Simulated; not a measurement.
# SiO2 (P3_221): H_O, q = +2, part 3 of 3

Wanted: the geometry of H_O at charge +2 in SiO2 (P3_221), and the states that it brings. We take a cell of 72 host atoms with 1 O taken out and 1 H put in.

Plane-wave PAW DFT, PBEsol and r2SCAN; relaxation and single points of a defect supercell at fixed charge in a uniform background.

So far: Starting point; Relaxation, PBEsol; Relaxation.

### Step 4. Single point on the relaxed structure

Level of this step: plane-wave PAW DFT, PBEsol; single point of a charged defect supercell on the structure relaxed with PBEsol; PAW set soft_1.

Defect states can disperse in a cell of this size, so the energy is taken again at a 2×2×2 shifted mesh, on the relaxed structure. This run also reports how far each state near the gap is spread, and the spin density at the nuclei.

The sampling is now a 2×2×2 shifted mesh.

The input, qp2_M1.point/input.yaml:

```yaml
crystal:
  checkpoint: "../qp2_M1.relax_smeared.run"
  host: checkpoint
total_charge: 2
basis:
  ecutwfc: 420
  xc_grid: 2
hamiltonian:
  xc: pbesol
  pseudopotentials: { kind: paw, paw: { folder: soft_1 }, xc_functional: pbe }
kpoints:
  mp_grid: { grid: [2, 2, 2], shift: [0.5, 0.5, 0.5] }
magnetization:
  spin_polarized: true
  initial_magnetization: 1
  spin_locking: { lock_magnetization: hard }
scf:
  occupations: { method: fermi_dirac, width: 0.01 }
  max_iter: 60
output:
  forces: true
  eigenvalues: true
  charged_corrections:
    epsilon: [2.49, 2.49, 2.52]
    static_epsilon: [4.63, 4.63, 4.85]
    defect_position: [0.293754, 0.427321, 0.440657]
  eigenstates: { localisation: true }
  populations: true
  efg: {}
checkpoint:
  read: "../qp2_M1.relax_smeared.run"
  write: "../qp2_M1.point.run"
  compress: false
  write_wavefunctions: false
  write_every: 100000
```

Run with:

```sh
> dft run input.yaml --threads 4 --pin off --max-ram 7536MiB --backend cpu --events-out ev --progress --plain --runs-dir out
```

Numbers of over 12 decimals in the logs are rounded to 6 here.

Log:

```text
[...]
crystal.checkpoint: the structure is that of <dir>, a `relax` run, at its step 10: its result, under pbesol at a charge of 2 e; 72 atoms read, 0 with a starting moment; crystal.structure_sha256 for this input is
[...]
Crystal: 72 atoms, lattice volume = 923.038 Å³
Basis set: ecut = 420 eV, 18049 PW (Γ), exchange–correlation on 144×144×150 points (8 copies of the dense FFT grid, shifted against one another)
Bands: 261, of which v1, the nominal top of the filled ones, is band 189 counted from 1 (188 counted from 0)
Symmetry: 1 space group operations
[...]
k-points: 4 of 8 (time reversal used)
[...]
SCF iter   1: F=—  HF=-41378.070577 eV  |F-HF|=—  |Δ(HF+E_count)|=         —  Δρ=1.01e-3 (↑4.83e-5 ↓1.01e-3)  dr2=1.16e-2  dr2_m=2.14e-3  M=1.000 μB ∫|m|=1.095 μB  β_m=0.30  ethr=3.46e-6  ⟨swp⟩=7.0  Hψ=16622  notcnv=0
[...]
spin=Collinear: Kerker preconditioning applied to the charge; magnetization (m = ρ↑ − ρ↓) channel mixes plain (no charge-response kernel on spin).
SCF iter   2: F=—  HF=-41378.069683 eV  |F-HF|=—  |Δ(HF+E_count)|=   8.94e-4  Δρ=4.92e-4 (↑1.16e-4 ↓4.92e-4)  dr2=2.94e-3  dr2_m=6.07e-4  M=1.000 μB ∫|m|=1.094 μB  β_m=0.41  ethr=3.08e-6  ⟨swp⟩=1.0  Hψ=2088  notcnv=0
[...]
SCF iter  17: F=-41378.068182 eV  HF=-41378.068182 eV  |F-HF|=1.75e-9  |Δ(HF+E_count)|=  6.26e-10  Δρ=3.38e-7 (↑1.96e-7 ↓3.38e-7)  dr2=4.47e-9  dr2_m=1.92e-10  M=1.000 μB ∫|m|=1.093 μB  ethr=4.39e-12  ⟨swp⟩=2.5  Hψ=3758  notcnv=0
SCF 1 converged in 17 iterations: F = -41378.068182 eV  dr2 = 4.47e-9
[...]
SCF converged after 17 iterations
Stability checked in part: among states of this total moment the steps that led to this state did not find it unstable. No probe was made; neither looks for a lower state of another moment (fixed_total_moment; see scf.lower_state_search)
Magnetization: 1.0000 μB (189.0000 up, 188.0000 down)
Absolute magnetization: 1.0932 μB (∫|ρ↑−ρ↓|, with the PAW one-centre terms)
[...]
Per-site moments (μB) at R_I (Å): [(-0.000163221, 0.665913), (-0.000410629, 0.668172), (-0.000193391, 0.665982), [... 69 left out ...]
Free energy (F): -41378.068182 eV
[...]
Internal energy: -41378.054649 eV  (E = F + TS)
E sigma→0 (E₀):  -41378.061415 eV
Entropy (-TS):   -0.013532 eV (-0.188 meV/atom)
Fermi energy:    2.150910 (↑ 4.430169, ↓ 2.150740) eV
[...]
--- Forces (eV/Å), atoms counted from 1 ---
  atom   1  Si     0.01522388    -0.01980431     0.03730420
  atom   2  Si     0.00643831    -0.02955981    -0.03395669
  [... 1 atom left out ...]
  atom   4  O     -0.00558481     0.00912174    -0.00612278
  atom   5  H     -0.00179562     0.00105708    -0.00008270
  [... 1 atom left out ...]
  atom   7  O     -0.00033318    -0.00225979    -0.00411717
  [... 3 atoms left out ...]
  atom  11  Si     0.02873718    -0.00772270     0.01348401
  [... 3 atoms left out ...]
  atom  15  O     -0.01897794     0.00424407     0.00390427
  [... 1 atom left out ...]
  atom  17  O     -0.01291252     0.00292097    -0.01326857
  [... 3 atoms left out ...]
  atom  21  Si     0.00772173    -0.01370386    -0.00450639
  [... 3 atoms left out ...]
  atom  25  O     -0.00057596     0.01084935     0.01157554
  [... 1 atom left out ...]
  atom  27  O      0.00498701     0.00234381    -0.00154343
  [... 8 atoms left out ...]
  atom  36  O      0.00675807    -0.00318107     0.00896983
  [... 36 atoms left out ...]
  max |Σ_I F_I| component: 1.23e-5 eV/Å
--- PAW observables at the nuclei: V_zz in 10²¹ V/m², potentials from the cell's mean, atoms counted from 1 ---
  [... 6 lines on atoms farther from the defect left out ...]
  atom   4  O  V_zz =    +9.188387   η = 0.0781   by run symmetry: allowed
            electrostatic potential = -618.008053 V   contact ρ = 2144.282909 e/Å³   contact ρ_s (e/Å³): all electrons -0.000814, valence +0.002378
  atom   5  H  V_zz =    +1.610536   η = 0.0955   by run symmetry: allowed
[...]
atom   7  O  V_zz =    +9.411477   η = 0.2113   by run symmetry: allowed
[...]
atom  11  Si V_zz =    +5.636942   η = 0.1285   by run symmetry: allowed
[...]
atom  15  O  V_zz =    +9.653981   η = 0.3213   by run symmetry: allowed
[...]
atom  17  O  V_zz =    +9.367057   η = 0.3577   by run symmetry: allowed
[...]
atom  21  Si V_zz =    +6.505771   η = 0.2019   by run symmetry: allowed
[...]
atom  25  O  V_zz =    +9.747829   η = 0.2376   by run symmetry: allowed
[...]
atom  27  O  V_zz =    +9.329157   η = 0.1528   by run symmetry: allowed
[...]
atom  36  O  V_zz =    +8.899944   η = 0.1935   by run symmetry: allowed
[...]
F Makov-Payne    = n/a  (the rows are of the electrons' constant alone; dft place-levels tells what screens the charge)
[...]
--- Band table (eV; the first three rows and the last of 8) ---
[...]
[... further k-points left out ...]
--- Löwdin populations: 72 sites ---
  site symbol       q [e]    m [muB]
     0     Si      2.2776    -0.0015
     1     Si      2.2809    -0.0032
  [... 1 atom left out ...]
     3      O      6.7109     0.0022
     4      H      1.1652     0.0003
  [... 1 atom left out ...]
     6      O      6.7143     0.0016
  [... 3 atoms left out ...]
    10     Si      2.3594    -0.0003
  [... 3 atoms left out ...]
    14      O      6.7126     0.0021
  [... 1 atom left out ...]
    16      O      6.7130     0.0032
  [... 3 atoms left out ...]
    20     Si      2.3421    -0.0002
  [... 3 atoms left out ...]
    24      O      6.7089     0.0022
  [... 1 atom left out ...]
    26      O      6.7070     0.0016
  [... 8 atoms left out ...]
    35      O      6.7236     0.0293
  [... 36 atoms left out ...]
  spilling = 0.013800 (of n_electrons = 377.000000)
```

The job ended after 4 min (4 threads of Arm Neoverse V1, shared host; peak memory 4.7 GiB; 15 min of CPU time).

Under PBEsol at a 2×2×2 shifted mesh the largest force component on this structure is 0.06 eV/Å.

States next to the filling edge at the first k-point, on the run's own zero (eigenstates.tsv). The participation number counts the atoms that a state is spread over, of 72; bands count from 0.

```tsv
spin	band	energy (eV)	occupation	participation	largest share on	share
down	183	2.025	1.00	37.5	O62	0.06
down	184	2.050	1.00	35.5	O8	0.05
down	185	2.060	1.00	27.3	O52	0.07
down	186	2.115	0.97	36.2	O34	0.05
down	187	2.146	0.62	35.9	O34	0.05
down	188	2.157	0.34	32.8	O72	0.06
down	189	6.768	0.00	6.5	H5	0.26
down	190	8.696	0.00	64.0	H5	0.04
down	191	9.236	0.00	34.3	H5	0.11
down	192	9.415	0.00	40.4	H5	0.08
down	193	9.556	0.00	35.0	H5	0.08
up	183	1.977	1.00	39.0	O51	0.05
up	184	2.002	1.00	34.4	O68	0.07
up	185	2.008	1.00	35.4	O52	0.06
up	186	2.063	1.00	34.3	O34	0.06
up	187	2.089	1.00	38.0	O40	0.04
up	188	2.096	1.00	35.5	O61	0.05
up	189	6.766	0.00	6.5	H5	0.26
up	190	8.686	0.00	64.2	H5	0.04
up	191	9.229	0.00	34.9	H5	0.11
up	192	9.407	0.00	41.6	H5	0.08
up	193	9.549	0.00	35.4	H5	0.08
```

Valence electrons by atom (Löwdin), nearest atoms first, with the excess over far atoms of the same element, which can also hold differences between inequivalent host sites (the log counts sites from 0):

```tsv
atom	distance from the centre (Å)	electrons	excess
H5	0.18	1.165	-
Si21	1.68	2.342	0.062
Si11	1.72	2.359	0.080
O25	2.43	6.709	-0.010
O15	2.56	6.713	-0.006
O17	2.58	6.713	-0.006
O4	2.60	6.711	-0.008
O27	2.60	6.707	-0.012
```

The atoms' spheres hold 0.78 of the 1 μB, none over 0.04 μB.

Isotropic hyperfine couplings from the contact spin densities (Fermi contact term with core polarisation, no dipolar part), the largest:

```tsv
atom	isotope	distance from the centre (Å)	contact spin density (e/Å³)	A (MHz)
Si66	29Si	5.89	-0.0364	4.8
Si57	29Si	4.19	-0.0343	4.5
Si65	29Si	4.22	-0.0322	4.2
Si28	29Si	5.72	-0.0313	4.1
Si38	29Si	6.64	-0.0297	3.9
Si37	29Si	4.54	-0.0291	3.8
Si19	29Si	5.97	-0.0283	3.7
Si47	29Si	4.73	-0.0271	3.6
Si56	29Si	6.37	-0.0259	3.4
Si30	29Si	4.42	-0.0249	3.3
```

### Step 5. Single point, r2SCAN

r2SCAN on the same structure is run to see how far the result rests on the functional, though not on the errors that semilocal functionals share; the sampling changes too, to one point at (¼, ¼, ¼), so differences hold both changes.

The sampling is now one point at (¼, ¼, ¼).

The input, qp2_M1.r2scan/input.yaml:

```yaml
crystal:
  checkpoint: "../qp2_M1.relax_smeared.run"
  host: checkpoint
total_charge: 2
basis:
  ecutwfc: 500
  xc_grid: 2
hamiltonian:
  xc: r2scan
  pseudopotentials: { kind: paw, paw: { folder: soft_1 } }
kpoints:
  mp_grid: { grid: [1, 1, 1], shift: [0.25, 0.25, 0.25] }
magnetization:
  spin_polarized: true
  initial_magnetization: 1
  spin_locking: { lock_magnetization: hard }
scf:
  occupations: { method: fermi_dirac, width: 0.01 }
  max_iter: 60
output:
  forces: true
  eigenvalues: true
  charged_corrections:
    epsilon: [2.49, 2.49, 2.52]
    static_epsilon: [4.63, 4.63, 4.85]
    defect_position: [0.293754, 0.427321, 0.440657]
checkpoint:
  write: "../qp2_M1.r2scan.run"
  compress: false
  write_wavefunctions: false
  write_every: 100000
```

Log:

```text
[...]
Warning: This run holds its total moment fixed (magnetization.spin_locking.lock_magnetization: hard) and mixes its density by anderson or broyden (scf.mixing.algorithm, typed or taken by auto). [...]
[...]
Crystal: 72 atoms, lattice volume = 923.038 Å³
Basis set: ecut = 500 eV, 23415 PW (Γ), exchange–correlation on 150×150×160 points (8 copies of the dense FFT grid, shifted against one another)
Bands: 261, of which v1, the nominal top of the filled ones, is band 189 counted from 1 (188 counted from 0)
Symmetry: 1 space group operations
[...]
k-points: 1
[...]
Starting moments: Σ|m| = 1 μB on 72 of 72 sites
[...]
--- Forces (eV/Å), atoms counted from 1 ---
  atom   1  Si     0.01433528    -0.02254196     0.02422128
  atom   2  Si     0.02728556     0.01946371     0.00999442
  [... 1 atom left out ...]
  atom   4  O      0.16911820     0.08449081    -0.09892887
  atom   5  H     -0.03440628    -0.07013272    -0.00572434
  [... 1 atom left out ...]
  atom   7  O      0.14541838     0.04966558     0.14315976
  [... 3 atoms left out ...]
  atom  11  Si     0.01454456    -0.06173674     0.03646864
  [... 3 atoms left out ...]
  atom  15  O      0.02144721     0.10855421    -0.09870875
  [... 1 atom left out ...]
  atom  17  O     -0.11749990    -0.18903534     0.04639679
  [... 3 atoms left out ...]
  atom  21  Si    -0.08335371     0.01455703    -0.02971349
  [... 3 atoms left out ...]
  atom  25  O      0.15801244    -0.00728280    -0.04927818
  [... 1 atom left out ...]
  atom  27  O     -0.16931844     0.09174304     0.11703929
  [... 8 atoms left out ...]
  atom  36  O     -0.08027535     0.11992855     0.10021337
  [... 36 atoms left out ...]
  max |Σ_I F_I| component: 1.99e-4 eV/Å
[...]
--- Band table (eV) ---
[...]
[key lines of the parts left out:]
SCF converged after 22 iterations
Magnetization: 1.0000 μB (189.0000 up, 188.0000 down)
Free energy (F): -42173.252041 eV
Fermi energy:    1.794009 (↑ 4.403944, ↓ 1.794004) eV
```

Wall time 98 s (4 threads); peak memory 3.4 GiB; 6.5 min of CPU time.

Under r2SCAN at one point at (¼, ¼, ¼) the largest force component on this structure is 0.19 eV/Å, so it isn't at rest in these settings. Filled and empty levels lie 0.01 eV apart, against 0.01 eV under PBEsol at the same k-points.

The atoms' spheres hold 0.83 of the 1 μB, none over 0.04 μB.

From the caveats of place-levels on the PBEsol run of this state at a 2×2×2 shifted mesh, each cut to its opening words:

- charge +2 (1 μB): it parts from the run at its places by a charge that spreads by about 2.2 Å along one vector (1.5 Å or more is wide), by its potential at epsilon [2.49, 2.49, [...]
- charge +2 (1 μB): a band-filling correction moves a carrier to the host's band edge, which changes its energy by -0.781 eV
- charge +2 (1 μB): its alignment with the host at atomic sites is doubtful: the mean over the far sites moves by +0.1171 eV from their farther parts to their nearer, more than [...]
- charge +2 (1 μB): its displacements don't fall off away from the defect: farther atoms stand 0.029 Å off the host's places

### Step 6. What came out

- charge: +2
- total moment: 1.00 μB, locked in the input
- energy gained in the first finished relaxation of this state as set up: 2.74 eV, from the randomly displaced start
- largest displacement from the ideal sites (PBEsol): 0.25 Å
- neighbours of H5 (PBEsol): Si 1.65, Si 1.69, O 2.52, O 2.54, O 2.55, O 2.55, O 2.56, O 2.58 Å
- move of H5 off its site: 0.18 Å
- states at the filling edge: filled in part

In words: At charge +2 the cell relaxes by 2.74 eV from its start (a figure that depends in part on that start) in its first finished relaxation; after the last one (PBEsol) atoms stand up to 0.25 Å from the ideal sites. place-levels (PBEsol) holds charge +2 at 1 μB, and puts (+2/+1) at 0.00 eV (with band filling) above the valence top, with a gap of 5.72 eV. The energy fell by 2.736 eV from the randomly displaced start; against the sites as typed, O25 ends farthest off, by 0.25 Å, once the mean shift is taken out. Against a neutral run at the same places, place-levels reads the difference in charge as wide (2.18 Å where it is widest against the cell, wide from 1.48 Å); the carrier so read can be that of either run. Under PBEsol at a 2×2×2 shifted mesh, some levels at the filling edge are filled in part, under a smearing of 0.01 eV. Under PBEsol at a 2×2×2 shifted mesh, the place-levels run that reads this state adds a band-filling term of -0.78 eV, which it does where it finds carriers beyond a band edge of the host. Under PBEsol the spin or a carrier reads as spread out; as far as it is, those hyperfine couplings shrink as the cell grows and aren't those of a centre alone. Fixed occupations did not converge here, and a width of 0.01 eV did. Keep in mind: PBEsol makes the gap too small and tends to spread out bound carriers.

[Logs are printed without paths, hosts, clocks, repeated set-up lines and the standing remarks that a program may print on its own settings, such as how far it seeks lower states.]

[Hosts, paths, dates, database ids (printed as entryN), source tags and the programs' standing remarks are cut or masked in the printed files.]

[A defect's name tells the site on which it was built; relaxed atoms can leave that site.]

[For some hosts the program warned that the k-mesh of the response run may be too coarse for force constants and the static dielectric constant; such warnings are not shown here.]
